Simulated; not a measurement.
Computed results, one entry a study.

```xyz
6
Lattice="-2.645 2.645 4.349 2.645 -2.645 4.349 2.645 2.645 -4.349" Properties=species:S:1:pos:R:3 pbc="T T T" subject="SiS2 (I-42d): the cell at rest" method="DFT PBEsol+D3(BJ), scalar-relativistic, plane waves, PAW" program="unnamed code" settings_of_one_run="cutoff 420 eV, 8×8×8 k-mesh, fixed occupations" cost="3 runs, 1.7 min in all on 4 threads of Arm Neoverse N1, shared host (the runs of this entry)" space_group_after_relaxation_within_0p01_a="I-42d" lattice_constant_a="5.291 Å" lattice_constant_b="5.291 Å" lattice_constant_c="8.697 Å" volume_per_atom="20.3 Å³" gap_on_the_k_mesh="2.53 eV"
Si    0.000    0.000    0.000
Si    0.000    2.645    2.174
S     1.271    1.323    1.087
S    -1.323    1.375    3.262
S     1.375    1.323    5.436
S     3.968    1.271   -1.087
```

[Logs are printed without paths, hosts, clocks, repeated set-up lines and the standing remarks that a program may print on its own settings, such as how far it seeks lower states.]

[Hosts, paths, dates, database ids (printed as entryN), source tags and the programs' standing remarks are cut or masked in the printed files.]
